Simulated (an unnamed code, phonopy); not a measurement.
## Aluminum: zero-point energy against volume, fitted and tested on a withheld row

System: Aluminum, 1 Al in the cell, space group Fm-3m. From the study “Grüneisen parameters and expansion of Al (Aluminum, Fm-3m)”.

Method: DFT PBEsol, scalar-relativistic, plane waves, PAW (unnamed code). Settings shared by all rows: cutoff 420 eV.

Results; the value marked ? is withheld:

```tsv
volume (Å³/atom)	zero-point energy (meV/atom)
15.681	42.198
15.924	40.941
16.166	39.718
16.409	?
16.651	37.373
16.974	35.879
```

Q: What zero-point energy should the row at volume = 16.409 Å³/atom hold? Fit a suitable law to the other rows.

**Law.** The zero-point energy is half the sum of ħω, so with a mean Grüneisen parameter its logarithm is a straight line in u = ln(V/16.409). In symbols, ln E_zp = c0 + c1 u, with zero-point energy in meV/atom.

**Fit.** Least squares on 5 rows: the means are -0.008362 for u and 3.66748 for ln E_zp; the sums about the means are Sxx = 0.00419287 and Sxy = -0.00858888. So c1 = Sxy/Sxx = -2.04845 and c0 = 3.66748 − c1 × (-0.008362) = 3.65035.

```tsv
volume (Å³/atom)	u	ln E_zp	computed	fit	computed − fit
15.681	-0.04538	3.7424	42.198	42.2375	-0.0395
15.924	-0.030003	3.7121	40.941	40.9278	0.0132
16.166	-0.01492	3.6818	39.718	39.6826	0.0354
16.651	0.01464	3.6209	37.373	37.3510	0.0220
16.974	0.033853	3.5802	35.879	35.9096	-0.0306
```

The slope gives a mean γ = −c1 = 2.05, weighted by frequency.

**Prediction.** At volume = 16.409 Å³/atom, u = 0, the fit gives ln E_zp = 3.6503, so the law predicts 38.4881 meV/atom. The computed value is 38.530 meV/atom, 0.0419 above the prediction (0.1 % of it). The row lies between fitted rows, so this is an interpolation.

Measured cost of this study's runs, whether or not they are used above (unnamed code, PBEsol, Al, 1 atom, cutoff 420 eV), all on 4 threads of Arm Neoverse V2, shared host:

| run | k-mesh | q-mesh | runs | wall time |
| --- | --- | --- | --- | --- |
| SCF | 8×8×8 | – | 1 | 0.18 s |
| cell relaxation | 18×18×18 | – | 1 | 1.4 s |
| cell relaxation | 20×20×20 | – | 1 | 1.3 s |
| DFPT phonons | 20×20×20 | 4×4×4 | 6 | 35 to 37 s each |
| SCF | 20×20×20 | – | 5 | 0.4 to 0.53 s each |

[Logs are printed without paths, hosts, clocks, repeated set-up lines and the standing remarks that a program may print on its own settings, such as how far it seeks lower states.]

[Hosts, paths, dates, database ids (printed as entryN), source tags and the programs' standing remarks are cut or masked in the printed files.]

[A step with changed settings may run another functional than the one named; its input shows which.]
